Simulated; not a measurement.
Rows from a G0W0 calculation on BiPO4 (P2_1/m) (G0W0 on r2SCAN, plane waves, PAW; 4×4×4 mesh, 1114 empty bands, screening to 210 eV, hard PAW files), in eV. Spin-orbit coupling is left out.

```tsv
row	k	band	start	Σx	Σc at the solution	Vxc
A	(0.000, 0.000, -0.500)	c1	11.353	-9.872	-3.673	-14.076
B	(0.000, 0.000, -0.500)	c2	12.139	-10.405	-3.783	-14.814
C	(0.000, 0.000, -0.500)	v2	6.456	-25.026	2.934	-21.252
D	(0.000, -0.500, -0.500)	v1	6.839	-25.027	2.805	-21.398
E	(0.000, 0.000, -0.500)	v1	6.574	-24.882	2.957	-21.071
F	(0.000, -0.500, -0.500)	c1	11.866	-10.891	-3.687	-15.199
```

Question: Give the quasiparticle energies and the shift of each level.

The quasiparticle equation reads E = start + Σx + Σc(E) − Vxc.

```tsv
row	E (eV)	shift (eV)
A	11.885	+0.532
B	12.764	+0.626
C	5.617	−0.840
D	6.016	−0.824
E	5.719	−0.855
F	12.488	+0.621
```

Limits: not at the basis limit; no spin-orbit coupling.

Cost of the run (G0W0, r2SCAN, BiPO4, 12 atoms, k-mesh 4×4×4, cutoff 1050 eV, 1114 empty bands, screening cutoff 210 eV, contour deformation): 4.7 min of wall time on 1 × NVIDIA GB200 (shared by up to 2 runs) with 16 threads of Arm Neoverse V2, shared host.

[Paths, hosts, dates, memory and timing lines, banners, echoed tables and standing remarks are left out of the program output.]

[Logs are printed without paths, hosts, clocks, repeated set-up lines and the standing remarks that a program may print on its own settings, such as how far it seeks lower states.]

[Runs of the session that timed out or met a known fault of the program may be left out.]

[Cells called generated may have been cut or substituted from an entry of the Crystallography Open Database or the Materials Project.]

[Hosts, paths, dates, database ids (printed as entryN), source tags and the programs' standing remarks are cut or masked in the printed files.]
